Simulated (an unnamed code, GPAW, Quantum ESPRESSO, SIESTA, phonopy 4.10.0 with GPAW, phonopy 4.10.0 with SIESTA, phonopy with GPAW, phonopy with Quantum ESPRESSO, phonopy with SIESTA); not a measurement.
# BiTeBr (P3m1): zone-centre modes from displaced atoms, part 2 of 2

Wanted: relaxed cell and Γ modes of BiTeBr (P3m1), from more than one program.

Quantum ESPRESSO 7.5; DFT LDA, scalar-relativistic, plane waves, JTH PAW pseudopotentials (first level; the others are named where they enter).

So far, highest optical zone-centre mode (no LO-TO term) (cm⁻¹): step 5 (force constants by phonopy, Quantum ESPRESSO LDA (own cell)) 163; step 8 (force constants by phonopy, GPAW LDA (own cell)) 162.

**9. The two compared: Quantum ESPRESSO LDA JTH PAW 40 (own cell) and GPAW LDA 600 (own cell)**

Modes are matched by rank at each shared wavevector, so modes of unlike symmetry can be paired where their order differs.

Numbers from this step:

```yaml
root_mean_square_difference: 0.83 cm⁻¹
largest_difference: 1.1 cm⁻¹
```

Mode numbers are those of the first run; the acoustic modes at Γ are left out. Frequencies side by side, by row:

```csv
q (reciprocal lattice),mode,Quantum ESPRESSO LDA JTH PAW 40 (own cell) (cm⁻¹),GPAW LDA 600 (own cell) (cm⁻¹)
0 0 0,4,78.41,77.83
0 0 0,5,78.41,77.83
0 0 0,6,111.1,110.8
0 0 0,7,118.3,117.2
0 0 0,8,118.3,117.2
0 0 0,9,162.6,161.6
```

The largest difference on the solved modes is 1.10 cm⁻¹, 0.68 % of the first level's highest frequency.

**10. The level's own cell, SIESTA LDA DZP**

A level has its own equilibrium cell, which is sought here; levels that aren't relaxed below take the first one's cell. Strictly confined atomic orbitals (DZP) keep the basis small; forces then carry an error of the basis and a ripple from the real-space grid.

This step: DFT LDA, numerical atomic orbitals (DZP), PseudoDojo norm-conserving pseudopotentials converted to PSML (SIESTA 5.4.2).

File relax.py:

```python
import os
import numpy as np
from ase.io import read, write
from ase.units import Rydberg
from ase.calculators.siesta import Siesta
from ase.calculators.siesta.parameters import Species
from ase.constraints import FixSymmetry
from ase.optimize import BFGS
from ase.filters import FrechetCellFilter

def calculator(label):
    return Siesta(label='siesta', directory=label, command='mpirun -n 4 siesta < PREFIX.fdf > PREFIX.out', xc='PW92', basis_set='DZP',
                  energy_shift=0.005 * Rydberg, mesh_cutoff=800 * Rydberg, spin='non-polarized', pseudo_path=os.path.abspath('pseudo'), symlink_pseudos=True,
                  species=[Species(symbol=e, basis_set='DZP', pseudopotential=e + '.psml') for e in ['Bi', 'Te', 'Br']],
                  fdf_arguments={'kgrid.MonkhorstPack': ['9 0 0 0.0', '0 9 0 0.0', '0 0 4 0.0'], 'SCF.DM.Tolerance': 1e-6, 'MaxSCFIterations': 200, 'SCF.MustConverge': True,
                                 'ElectronicTemperature': '0.01 eV', 'SCF.Mixer.Weight': 0.2, 'SCF.Mixer.History': 8, 'Diag.ParallelOverK': True,
                                 'Grid.CellSampling': ['0.5 0.5 0.0', '0.5 0.0 0.5', '0.0 0.5 0.5']})

atoms = read('POSCAR')
atoms.set_constraint(FixSymmetry(atoms, symprec=1e-3))
atoms.calc = calculator('relax')
opt = BFGS(FrechetCellFilter(atoms), trajectory='relax.traj')
if not opt.run(fmax=0.002, steps=80):
    raise RuntimeError('relaxation not converged')
print('cell', atoms.cell.cellpar().round(4), 'volume per atom', round(atoms.get_volume() / len(atoms), 4))
```

File POSCAR:

```
Bi Te Br
 1.0000000000000000
     4.2208784957925269    0.0000000000000000    0.0000000000000000
    -2.1104392728962629    3.6553879892100207    0.0000000000000000
     0.0000000000000000    0.0000000000000000    6.2908891999999996
 Bi  Te  Br 
   1   1   1
Direct
  0.0000000000000000  0.0000000000000000  0.0064736000000000
  0.3333333333333333  0.6666666666666666  0.2819955000000000
  0.6666666666666666  0.3333333333333333  0.7115309000000001
```

Command:

```sh
$ python relax.py
```

What it wrote:

```text
[clock times left out]
Step          Energy          fmax
BFGS:    0    -5505.674727        0.506826
BFGS:    1    -5505.681988        0.372554
BFGS:    2    -5505.689923        0.068890
[...]
BFGS:   16    -5505.691671        0.003092
BFGS:   17    -5505.691672        0.000343
cell [  4.2382   4.2382   6.2582  90.      90.     120.    ] volume per atom 32.4511
```

Relaxation path:

```csv
step,energy less that of the first step (eV),largest force (eV/Å),volume (Å³)
1,0.0000,0.5068,97.06
2,-0.0073,0.3721,97.38
3,-0.0152,0.0686,98.18
4,-0.0153,0.0635,98.20
5,-0.0159,0.0400,98.20
6,-0.0162,0.0176,98.08
7,-0.0164,0.0175,97.88
8,-0.0166,0.0350,97.72
9,-0.0167,0.0403,97.54
10,-0.0168,0.0285,97.36
11,-0.0168,0.0083,97.28
12,-0.0168,0.0037,97.29
13,-0.0169,0.0097,97.31
14,-0.0169,0.0157,97.34
15,-0.0169,0.0174,97.38
16,-0.0169,0.0111,97.38
17,-0.0169,0.0031,97.36
18,-0.0169,0.0003,97.35
```

```csv
"conventional cell, symmetrised",before,after,change
a (Å),4.221,4.238,+0.4 %
b (Å),4.221,4.238,+0.4 %
c (Å),6.291,6.258,-0.5 %
volume (Å³/atom),32.35,32.45,+0.3 %
```

The atoms that moved most (Å, as changes of fractional coordinates times the final cell):

```csv
atom,dx,dy,dz,length
Te2,0.000,0.000,0.047,0.047
Br3,0.000,0.000,-0.033,0.033
Bi1,0.000,0.000,-0.014,0.014
```

Final coordinates:

```
Bi Te Br
1.0
     4.23822    0.00000    0.00000
    -2.11911    3.67041    0.00000
     0.00000    0.00000    6.25824
Bi Te Br
1 1 1
Direct
  0.00000 0.00000 0.00416
  0.33333 0.66667 0.28954
  0.66667 0.33333 0.70626
```

Numbers from this step:

```
volume per atom : 32.45 Å³
```

Its volume is 0.3 % above that of the first level.

**11. Displaced cells, SIESTA LDA DZP (own cell)**

File forces.py:

```python
import os
import numpy as np
from ase.io import read, write
from ase.units import Rydberg
from ase.calculators.siesta import Siesta
from ase.calculators.siesta.parameters import Species
from glob import glob

def calculator(label):
    return Siesta(label='siesta', directory=label, command='mpirun -n 4 siesta < PREFIX.fdf > PREFIX.out', xc='PW92', basis_set='DZP',
                  energy_shift=0.005 * Rydberg, mesh_cutoff=800 * Rydberg, spin='non-polarized', pseudo_path=os.path.abspath('pseudo'), symlink_pseudos=True,
                  species=[Species(symbol=e, basis_set='DZP', pseudopotential=e + '.psml') for e in ['Bi', 'Te', 'Br']],
                  fdf_arguments={'kgrid.MonkhorstPack': ['9 0 0 0.0', '0 9 0 0.0', '0 0 4 0.0'], 'SCF.DM.Tolerance': 1e-6, 'MaxSCFIterations': 200, 'SCF.MustConverge': True,
                                 'ElectronicTemperature': '0.01 eV', 'SCF.Mixer.Weight': 0.2, 'SCF.Mixer.History': 8, 'Diag.ParallelOverK': True,
                                 'Grid.CellSampling': ['0.5 0.5 0.0', '0.5 0.0 0.5', '0.0 0.5 0.5']})

forces = []
for name in sorted(glob('POSCAR-*')):
    atoms = read(name, format='vasp')
    atoms.calc = calculator(name.replace('POSCAR', 'disp'))
    forces.append(atoms.get_forces())
    print(name, 'energy', round(atoms.get_potential_energy(), 6), 'eV  largest force', round(float(abs(forces[-1]).max()), 5), 'eV/A', flush=True)
np.save('forces.npy', np.array(forces))
```

File POSCAR:

```
Bi Te Br
 1.0000000000000000
     4.2382232241860249    0.0000000000000000    0.0000000000000000
    -2.1191116120930129    3.6704089790542884    0.0000000000000000
     0.0000000000000000    0.0000000000000000    6.2582372999999993
 Bi  Te  Br 
   1   1   1
Direct
  0.0000000000000000  0.0000000000000000  0.0041639000000000
  0.3333333333333333  0.6666666666666666  0.2895390000000000
  0.6666666666666665  0.3333333333333333  0.7062583000000000
```

File displace.py:

```python
import phonopy
from phonopy.interface.calculator import read_crystal_structure, write_supercells_with_displacements

cell, info = read_crystal_structure('POSCAR', interface_mode='vasp')
ph = phonopy.Phonopy(cell, supercell_matrix=[1, 1, 1], primitive_matrix='P')
ph.generate_displacements(distance=0.02)
write_supercells_with_displacements('vasp', ph.supercell, ph.supercells_with_displacements)
ph.save('phonopy_disp.yaml')
print(len(ph.supercells_with_displacements), 'displaced supercells of', len(ph.supercell), 'atoms')
```

Command:

```sh
$ python displace.py
$ python forces.py
```

What it wrote:

```text
POSCAR-001 energy -5505.690044 eV  largest force 0.16516 eV/A
POSCAR-002 energy -5505.69005 eV  largest force 0.16445 eV/A
POSCAR-003 energy -5505.690305 eV  largest force 0.12888 eV/A
POSCAR-004 energy -5505.690289 eV  largest force 0.13106 eV/A
POSCAR-005 energy -5505.691099 eV  largest force 0.05448 eV/A
POSCAR-006 energy -5505.691118 eV  largest force 0.0523 eV/A
```

Worked out from the results:

```yaml
net_force_left_over_by_displaced_cell: 9.00e-5, 7.00e-5, 2.00e-4, 1.10e-4, 2.60e-4, 2.80e-4 eV/Å
```

The largest force components lie between 0.052 and 0.17 eV/Å.

**12. From forces to phonons, SIESTA LDA DZP (own cell)**

File phonons.py:

```python
import numpy as np
import phonopy

ph = phonopy.load('phonopy_disp.yaml', produce_fc=False, is_nac=False)
f = np.load('forces.npy')
ph.forces = f - f.mean(axis=1, keepdims=True)
ph.produce_force_constants()
ph.symmetrize_force_constants()
ph.run_qpoints([[0, 0, 0]])
print('THz', np.round(ph.qpoints.frequencies[0], 3))
ph.set_irreps([0, 0, 0], degeneracy_tolerance=0.05)
ph.show_irreps()
```

Command:

```sh
$ python phonons.py
```

What it wrote:

```text
THz [0.    0.    0.    2.608 2.608 3.434 3.625 3.625 4.974]

-------------------------------
  Irreducible representations
-------------------------------
q-point: [0. 0. 0.]
Point group: 3m
Point group at q-point: 3m

Original rotation matrices:

     1         2         3         4         5         6
 --------  --------  --------  --------  --------  --------
  1  0  0   0 -1  0  -1  1  0   0 -1  0  -1  1  0   1  0  0
  0  1  0   1 -1  0  -1  0  0  -1  0  0   0  1  0   1 -1  0
  0  0  1   0  0  1   0  0  1   0  0  1   0  0  1   0  0  1

Transformation matrix:

 1.000  0.000  0.000
 0.000  1.000  0.000
 0.000  0.000  1.000

Rotation matrices after transformation matrix:

     E        C3        C3        sgv       sgv       sgv
 --------  --------  --------  --------  --------  --------
  1  0  0   0 -1  0  -1  1  0   0 -1  0  -1  1  0   1  0  0
  0  1  0   1 -1  0  -1  0  0  -1  0  0   0  1  0   1 -1  0
  0  0  1   0  0  1   0  0  1   0  0  1   0  0  1   0  0  1

Character table:

  1 (  -0.000): Not found. Try adjusting tolerance value in IRREPS.
    ( 3,   0.0) ( 0,   0.0) ( 0,   0.0) ( 1,   0.0) ( 1,   0.0) ( 1,   0.0)

  4 (   2.608): E
    ( 2,   0.0) ( 1, 180.0) ( 1, 180.0) ( 0,   0.0) ( 0,   0.0) ( 0,   0.0)

  6 (   3.434): A1
    ( 1,   0.0) ( 1,   0.0) ( 1,   0.0) ( 1,   0.0) ( 1,   0.0) ( 1,   0.0)

  7 (   3.625): E
    ( 2,   0.0) ( 1, 180.0) ( 1, 180.0) ( 0,   0.0) ( 0,   0.0) ( 0,   0.0)

  9 (   4.974): A1
    ( 1,   0.0) ( 1,   0.0) ( 1,   0.0) ( 1,   0.0) ( 1,   0.0) ( 1,   0.0)
```

Worked out from the results:

| Property | Result |
| --- | --- |
| highest optical zone-centre mode (no LO-TO term) | 165.9 cm⁻¹ |
| lowest optical zone-centre mode | 86.99 cm⁻¹ |

No LO-TO term; unit eigenvectors of the mass-weighted matrix. Modes at Γ, with each element's share of the kinetic energy:

```csv
mode,frequency (cm⁻¹),Bi %,Te %,Br %
1,0.0,50,31,19
2,0.0,50,31,19
3,0.0,50,31,19
4,87.0,27,0,73
5,87.0,27,0,73
6,114.6,5,16,78
7,120.9,23,69,8
8,120.9,23,69,8
9,165.9,45,53,3
```

The highest optical mode goes from 163 cm⁻¹ in the first level to 166 cm⁻¹, in a cell 0.3 % larger.

**13. The two compared: Quantum ESPRESSO LDA JTH PAW 40 (own cell) and SIESTA LDA DZP (own cell)**

Modes are paired by rank here, not by symmetry.

Worked out from the results:

```yaml
root_mean_square_difference: 5.54 cm⁻¹
largest_difference: 8.58 cm⁻¹
```

Mode numbers are those of the first run; the acoustic modes at Γ are left out. Frequencies side by side, by row:

```csv
q (reciprocal lattice),mode,Quantum ESPRESSO LDA JTH PAW 40 (own cell) (cm⁻¹),SIESTA LDA DZP (own cell) (cm⁻¹)
0 0 0,4,78.41,86.99
0 0 0,5,78.41,86.99
0 0 0,6,111.1,114.6
0 0 0,7,118.3,120.9
0 0 0,8,118.3,120.9
0 0 0,9,162.6,165.9
```

The largest difference on the solved modes is 8.6 cm⁻¹, 5.3 % of the first level's highest frequency, between 78 and 87 cm⁻¹ as paired by rank.

**14. The ladder**

Results are set side by side.

Optical modes at the zone centre, no LO-TO term. Levels:

```csv
level,volume (Å³/atom),highest (cm⁻¹),median (cm⁻¹),lowest optical (cm⁻¹),imaginary modes
Quantum ESPRESSO LDA JTH PAW 40 (own cell),32.35,162.6,114.7,78.4,0
GPAW LDA 600 (own cell),32.51,161.6,114,77.8,0
SIESTA LDA DZP (own cell),32.45,165.9,117.7,87,0
```

The highest mode spans 161.6 to 165.9 cm⁻¹ over the rows.

**15. Summary of results**

```json
{
  "space group after relaxation": "P3m1",
  "highest and lowest optical mode, Quantum ESPRESSO LDA JTH PAW 40 (own cell)": "163 and 78 cm⁻¹",
  "highest and lowest optical mode, GPAW LDA 600 (own cell)": "162 and 78 cm⁻¹",
  "highest and lowest optical mode, SIESTA LDA DZP (own cell)": "166 and 87 cm⁻¹",
  "highest optical zone-centre mode (no LO-TO term) (first level)": "162.6 cm⁻¹"
}
```

**Reading.** With Quantum ESPRESSO LDA the optical modes of BiTeBr at the zone centre run from 78 to 163 cm⁻¹, so it is stable at Γ. Without the LO-TO term the highest polar mode is the transverse one. Each in its own relaxed cell, GPAW LDA 600 misses Quantum ESPRESSO LDA JTH PAW 40 by 0.51 %, and SIESTA LDA DZP, the farthest, misses it by 3.4 % of its highest frequency (root mean square). GPAW LDA 600 (own cell) and SIESTA LDA DZP (own cell) stand 3.8 % apart by the same measure. Where modes are paired by rank, a crossing of modes can hide larger changes than these shares show. No row of the table has an imaginary mode at the zone centre; other wavevectors were not solved. No LO-TO term was added to the displaced-cell results, so polar modes near Γ lack their splitting. These are harmonic frequencies at zero temperature: anharmonic shifts and linewidths and thermal expansion are left out. Spin-orbit coupling is left out, which can matter for the heavy elements here. The unnamed code's run uses PAW files made for PBE under another functional. The structure comes from a database and need not be the phase that is stable at ambient conditions.

[Host names and launcher messages were left out of these logs when they were recorded.]

[Logs are printed without paths, hosts, clocks, repeated set-up lines and the standing remarks that a program may print on its own settings, such as how far it seeks lower states.]

[Hosts, paths, dates, database ids (printed as entryN), source tags and the programs' standing remarks are cut or masked in the printed files.]
